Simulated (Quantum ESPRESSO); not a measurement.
# BeSe (F-43m): phonons against volume, part 4 of 8

Aim: how the vibrations of BeSe shift with volume, and the expansion that follows.

Experimental results on record:
- bulk modulus 92 GPa near room temperature (given in “High-Throughput Prediction of Finite-Temperature Properties using the Quasi-Harmonic Approximation”, 2016, arXiv:1603.06924)

Quantum ESPRESSO 7.5; DFT PBE, scalar-relativistic, plane waves, GBRV ultrasoft pseudopotentials.

So far. Step 3 (Relaxation): After the last step pw.x solved the final cell once more on a basis chosen for it, which moves the energy without moving the atoms. Step 4 (Ground state at this cell): On a basis chosen for the relaxed cell the pressure is 0.029 GPa, small enough for phonons.

The database entry behind the starting cell differs from later determinations by our own check (about 1.3 % short), so it need not match the best structure at ambient conditions.

## (5) Zone-centre response

In a polar crystal the Born charges and ε∞ give the long-range dipole term that a finite supercell misses. They are those of this k-mesh and were not tested on a denser one; where the gap is small they converge slowly, and the LO modes with them.

Contents of ph.in:

```
phonons
&inputph
   prefix = 'x'
   outdir = './tmp'
   fildyn = 'x.dyn'
   tr2_ph = 1.0d-18
   epsil = .true.
/
0.000000000 0.000000000 0.000000000
```

Contents of scf.in:

```
&control
   calculation = 'scf'
   prefix = 'x'
   outdir = './tmp'
   pseudo_dir = './pseudo'
   tprnfor = .true.
   tstress = .true.
/
&system
   ibrav = 0
   nat = 2
   ntyp = 2
   ecutwfc = 45.0
   ecutrho = 270.0
   occupations = 'fixed'
   nbnd = 7
/
&electrons
   conv_thr = 1.0d-12
   mixing_beta = 0.7
   electron_maxstep = 100
/
ATOMIC_SPECIES
 Be      9.0122  Be.upf
 Se     78.9710  Se.upf
CELL_PARAMETERS angstrom
     0.000000000    2.590217091    2.590217091
     2.590217091    0.000000000    2.590217091
     2.590217091    2.590217091    0.000000000
ATOMIC_POSITIONS crystal
 Be     0.000000000   0.000000000   0.000000000
 Se     0.250000000   0.250000000   0.250000000
K_POINTS automatic
 8 8 8 0 0 0
```

Command:

```bash
OMP_NUM_THREADS=1 mpirun -n 8 ph.x -nk 8 -in ph.in > ph.out
```

What it wrote:

```text
[banner, memory and clock lines left out]
Program PHONON v.7.5

     ./tmp/x.save/

     IMPORTANT: XC functional enforced from input :
     Exchange-correlation= PBE
                           (   1   4   3   4   0   0   0)
     Any further DFT definition will be discarded
     Please, verify this is what you really want

     G-vector sticks info

     Reading collected, re-writing distributed wavefunctions in ./tmp/

     Number and degeneracy of irreps per q-point
       N         xq(1)         xq(2)         xq(3)   N irreps
       1   0.000000000   0.000000000   0.000000000       2
        3   3

     Calculation of q =    0.0000000   0.0000000   0.0000000

     phonons

     bravais-lattice index     =            0
     lattice parameter (alat)  =       6.9223  a.u.
     unit-cell volume          =     234.5498 (a.u.)^3
     number of atoms/cell      =            2
     number of atomic types    =            2
     kinetic-energy cut-off    =      45.0000  Ry
     charge density cut-off    =     270.0000  Ry
     convergence threshold     =      1.0E-18
     beta                      =       0.7000
     number of iterations used =            4
     Exchange-correlation= PBE
                           (   1   4   3   4   0   0   0)

     celldm(1)=    6.92229  celldm(2)=    0.00000  celldm(3)=    0.00000
     celldm(4)=    0.00000  celldm(5)=    0.00000  celldm(6)=    0.00000

     crystal axes: (cart. coord. in units of alat)
               a(1) = (  0.0000  0.7071  0.7071 )
               a(2) = (  0.7071  0.0000  0.7071 )
               a(3) = (  0.7071  0.7071  0.0000 )

     reciprocal axes: (cart. coord. in units 2 pi/alat)
               b(1) = ( -0.7071  0.7071  0.7071 )
               b(2) = (  0.7071 -0.7071  0.7071 )
               b(3) = (  0.7071  0.7071 -0.7071 )

     Atoms inside the unit cell:

     Cartesian axes

     site n.  atom      mass           positions (alat units)
        1  Be      9.0122   tau(    1) = (    0.00000    0.00000    0.00000  )
        2  Se     78.9710   tau(    2) = (    0.35355    0.35355    0.35355  )

     Computing dynamical matrix for
                    q = (   0.0000000   0.0000000   0.0000000 )

     25 Sym.Ops. (with q -> -q+G )

     G cutoff =  327.7209  (  17477 G-vectors)     FFT grid: ( 40, 40, 40)
     G cutoff =  218.4806  (   9577 G-vectors)  smooth grid: ( 30, 30, 30)
     number of k points=    29
                       cart. coord. in units 2pi/alat
        k(    1) = (   0.0000000   0.0000000   0.0000000), wk =   0.0039062
        k(    2) = (   0.0883883   0.0883883  -0.0883883), wk =   0.0312500
        k(    3) = (   0.1767767   0.1767767  -0.1767767), wk =   0.0312500
        k(    4) = (   0.2651650   0.2651650  -0.2651650), wk =   0.0312500
        k(    5) = (  -0.3535534  -0.3535534   0.3535534), wk =   0.0156250
        k(    6) = (   0.1767767   0.0000000   0.0000000), wk =   0.0234375
        k(    7) = (   0.2651650   0.0883883  -0.0883883), wk =   0.0937500
        k(    8) = (   0.3535534   0.1767767  -0.1767767), wk =   0.0937500
        k(    9) = (  -0.2651650  -0.4419417   0.4419417), wk =   0.0937500
        k(   10) = (  -0.1767767  -0.3535534   0.3535534), wk =   0.0937500
        k(   11) = (  -0.0883883  -0.2651650   0.2651650), wk =   0.0937500
        k(   12) = (   0.0000000  -0.1767767   0.1767767), wk =   0.0468750
        k(   13) = (   0.3535534   0.0000000   0.0000000), wk =   0.0234375
        k(   14) = (   0.4419417   0.0883883  -0.0883883), wk =   0.0937500
        k(   15) = (  -0.1767767  -0.5303301   0.5303301), wk =   0.0937500
        k(   16) = (  -0.0883883  -0.4419417   0.4419417), wk =   0.0937500
[...]
k(   22) = (   0.3535534   0.1767767   0.0000000), wk =   0.0937500
        k(   23) = (  -0.2651650  -0.4419417   0.6187184), wk =   0.1875000
        k(   24) = (  -0.1767767  -0.3535534   0.5303301), wk =   0.0937500
        k(   25) = (  -0.1767767  -0.5303301   0.7071068), wk =   0.0937500
        k(   26) = (  -0.0883883  -0.4419417   0.6187184), wk =   0.1875000
        k(   27) = (   0.0000000  -0.3535534   0.5303301), wk =   0.0937500
        k(   28) = (  -0.7071068   0.1767767  -0.0000000), wk =   0.0468750
        k(   29) = (  -0.7071068   0.3535534   0.0000000), wk =   0.0234375

     PseudoPot. # 1 for Be read from file:
     ./pseudo/Be.upf
     Pseudo is Ultrasoft, Zval =  4.0
     Using radial grid of  769 points,  6 beta functions with:
                l(1) =   0
                l(2) =   0
                l(3) =   0
                l(4) =   1
                l(5) =   1
                l(6) =   2
     Q(r) pseudized with 10 coefficients,  rinner =    1.000   1.000   1.000
                                                       1.000   1.000

     PseudoPot. # 2 for Se read from file:
     ./pseudo/Se.upf
     Pseudo is Ultrasoft + core correction, Zval =  6.0
     Using radial grid of  877 points,  6 beta functions with:
                l(1) =   0
                l(2) =   0
                l(3) =   1
                l(4) =   1
                l(5) =   2
                l(6) =   2
     Q(r) pseudized with  8 coefficients,  rinner =    1.300   1.300   1.300
                                                       1.300   1.300

     Mode symmetry, T_d (-43m)  point group:

     Electric field:
     Dielectric constant
     Born effective charges as d Force / d E

     Atomic displacements:
     There are    2 irreducible representations

     Representation     1      3 modes -  To be done

     Representation     2      3 modes -  To be done

     Alpha used in Ewald sum =   2.8000

     Electric Fields Calculation

      thresh= 1.000E-02 alpha_mix =  0.700 |ddv_scf|^2 =  1.721E-07

      thresh= 4.148E-05 alpha_mix =  0.700 |ddv_scf|^2 =  8.378E-09

      thresh= 9.153E-06 alpha_mix =  0.700 |ddv_scf|^2 =  4.743E-10

      thresh= 2.178E-06 alpha_mix =  0.700 |ddv_scf|^2 =  1.844E-12

      thresh= 1.358E-07 alpha_mix =  0.700 |ddv_scf|^2 =  1.642E-14

      thresh= 1.281E-08 alpha_mix =  0.700 |ddv_scf|^2 =  3.216E-16

      thresh= 1.793E-09 alpha_mix =  0.700 |ddv_scf|^2 =  5.117E-18

      thresh= 2.262E-10 alpha_mix =  0.700 |ddv_scf|^2 =  8.969E-20

     End of electric fields calculation

          Dielectric constant in cartesian axis

          (       6.066048457       0.000000000      -0.000000000 )
          (       0.000000000       6.066048457      -0.000000000 )
          (       0.000000000       0.000000000       6.066048457 )

          Effective charges (d Force / dE) in cartesian axis without acoustic sum rule applied (asr)

           atom    1  Be    Mean Z*:        1.57321
      Ex  (        1.57321        0.00000       -0.00000 )
      Ey  (        0.00000        1.57321       -0.00000 )
      Ez  (       -0.00000       -0.00000        1.57321 )
           atom    2  Se    Mean Z*:       -1.57772
      Ex  (       -1.57772       -0.00000        0.00000 )
      Ey  (       -0.00000       -1.57772       -0.00000 )
      Ez  (       -0.00000       -0.00000       -1.57772 )

          Effective charges Sum: Mean:       -0.00451
             -0.00451       -0.00000       -0.00000
             -0.00000       -0.00451       -0.00000
              0.00000       -0.00000       -0.00451

          Effective charges (d Force / dE) in cartesian axis with asr applied:
           atom    1  Be    Mean Z*:        1.57546
      E*x (        1.57546        0.00000       -0.00000 )
      E*y (        0.00000        1.57546        0.00000 )
      E*z (        0.00000        0.00000        1.57546 )
           atom    2  Se    Mean Z*:       -1.57546
      E*x (       -1.57546       -0.00000        0.00000 )
      E*y (       -0.00000       -1.57546       -0.00000 )
      E*z (       -0.00000       -0.00000       -1.57546 )

     Representation #   1 modes #   1   2   3

     Self-consistent Calculation

      thresh= 1.000E-02 alpha_mix =  0.700 |ddv_scf|^2 =  7.342E-08

      thresh= 2.710E-05 alpha_mix =  0.700 |ddv_scf|^2 =  4.089E-09

      thresh= 6.395E-06 alpha_mix =  0.700 |ddv_scf|^2 =  1.985E-10

      thresh= 1.409E-06 alpha_mix =  0.700 |ddv_scf|^2 =  1.063E-12

      thresh= 1.031E-07 alpha_mix =  0.700 |ddv_scf|^2 =  1.584E-14

      thresh= 1.259E-08 alpha_mix =  0.700 |ddv_scf|^2 =  1.964E-16

      thresh= 1.401E-09 alpha_mix =  0.700 |ddv_scf|^2 =  5.044E-18

      thresh= 2.246E-10 alpha_mix =  0.700 |ddv_scf|^2 =  6.975E-20

     End of self-consistent calculation

     Convergence has been achieved

     Representation #   2 modes #   4   5   6

     Self-consistent Calculation

      thresh= 1.000E-02 alpha_mix =  0.700 |ddv_scf|^2 =  1.859E-07

      thresh= 4.312E-05 alpha_mix =  0.700 |ddv_scf|^2 =  4.545E-09

      thresh= 6.742E-06 alpha_mix =  0.700 |ddv_scf|^2 =  2.264E-10

      thresh= 1.505E-06 alpha_mix =  0.700 |ddv_scf|^2 =  4.363E-12

      thresh= 2.089E-07 alpha_mix =  0.700 |ddv_scf|^2 =  1.519E-13

      thresh= 3.898E-08 alpha_mix =  0.700 |ddv_scf|^2 =  1.455E-15

      thresh= 3.815E-09 alpha_mix =  0.700 |ddv_scf|^2 =  1.056E-16

      thresh= 1.028E-09 alpha_mix =  0.700 |ddv_scf|^2 =  8.591E-19

     End of self-consistent calculation

     Convergence has been achieved

     Number of q in the star =    1
     List of q in the star:
          1   0.000000000   0.000000000   0.000000000

          Dielectric constant in cartesian axis

          (       6.066048457       0.000000000      -0.000000000 )
          (       0.000000000       6.066048457      -0.000000000 )
          (       0.000000000       0.000000000       6.066048457 )

          Effective charges (d Force / dE) in cartesian axis without acoustic sum rule applied (asr)

           atom    1  Be    Mean Z*:        1.57321
      Ex  (        1.57321        0.00000       -0.00000 )
      Ey  (        0.00000        1.57321       -0.00000 )
      Ez  (       -0.00000       -0.00000        1.57321 )
           atom    2  Se    Mean Z*:       -1.57772
      Ex  (       -1.57772       -0.00000        0.00000 )
      Ey  (       -0.00000       -1.57772       -0.00000 )
      Ez  (       -0.00000       -0.00000       -1.57772 )

          Effective charges Sum: Mean:       -0.00451
             -0.00451       -0.00000       -0.00000
             -0.00000       -0.00451       -0.00000
              0.00000       -0.00000       -0.00451

          Effective charges (d Force / dE) in cartesian axis with asr applied:
           atom    1  Be    Mean Z*:        1.57546
      E*x (        1.57546        0.00000       -0.00000 )
      E*y (        0.00000        1.57546        0.00000 )
      E*z (        0.00000        0.00000        1.57546 )
           atom    2  Se    Mean Z*:       -1.57546
      E*x (       -1.57546       -0.00000        0.00000 )
      E*y (       -0.00000       -1.57546       -0.00000 )
      E*z (       -0.00000       -0.00000       -1.57546 )

     Diagonalizing the dynamical matrix

     q = (    0.000000000   0.000000000   0.000000000 )

 **************************************************************************
     freq (    1) =       0.329873 [THz] =      11.003377 [cm-1]
     freq (    2) =       0.329873 [THz] =      11.003377 [cm-1]
     freq (    3) =       0.329873 [THz] =      11.003377 [cm-1]
     freq (    4) =      14.808015 [THz] =     493.942207 [cm-1]
     freq (    5) =      14.808015 [THz] =     493.942207 [cm-1]
     freq (    6) =      14.808015 [THz] =     493.942207 [cm-1]
 **************************************************************************

     Mode symmetry, T_d (-43m)  point group:

     freq (   1-   3) =         11.0  [cm-1]   --> T_2  G_15 P_4   I+R
     freq (   4-   6) =        493.9  [cm-1]   --> T_2  G_15 P_4   I+R
```

The job ended after 24 s (8 MPI ranks of Arm Neoverse V2, shared host).

This step gave:

```
Γ frequencies : 11, 11, 11, 493.9, 493.9, 493.9 cm⁻¹ (negative: imaginary)
Γ symmetry    : T_2 G_15 P_4 I+R, T_2 G_15 P_4 I+R, T_2 G_15 P_4 I+R, T_2 G_15 P_4 I+R, T_2 G_15 P_4 I+R, T_2 G_15 P_4 I+R
```

ε∞:

```
6.07 0.00 0.00
0.00 6.07 0.00
0.00 0.00 6.07
```

Born charge (rows field, columns displacement), before the sum rule (e), principal values of the symmetric part by kind of site:

| atom | atoms with these values | low | middle | high | mean |
| --- | --- | --- | --- | --- | --- |
| Be1 | 1 | 1.57 | 1.57 | 1.57 | 1.57 |
| Se2 | 1 | -1.58 | -1.58 | -1.58 | -1.58 |

In full for Be1:

```
1.57 0.00 0.00
0.00 1.57 0.00
0.00 0.00 1.57
```

The Born charges sum to zero within 0.0045 e; the rest is removed before use. Acoustic frequencies in this log differ from zero by the error of the sum rule, which ph.x does not impose.

[end of part 4 of 8]

[Logs are printed without paths, hosts, clocks, repeated set-up lines and the standing remarks that a program may print on its own settings, such as how far it seeks lower states.]

[Hosts, paths, dates, database ids (printed as entryN), source tags and the programs' standing remarks are cut or masked in the printed files.]

[A step with changed settings may run another functional than the one named; its input shows which.]

[Of the runs on displaced cells, only some may be shown.]
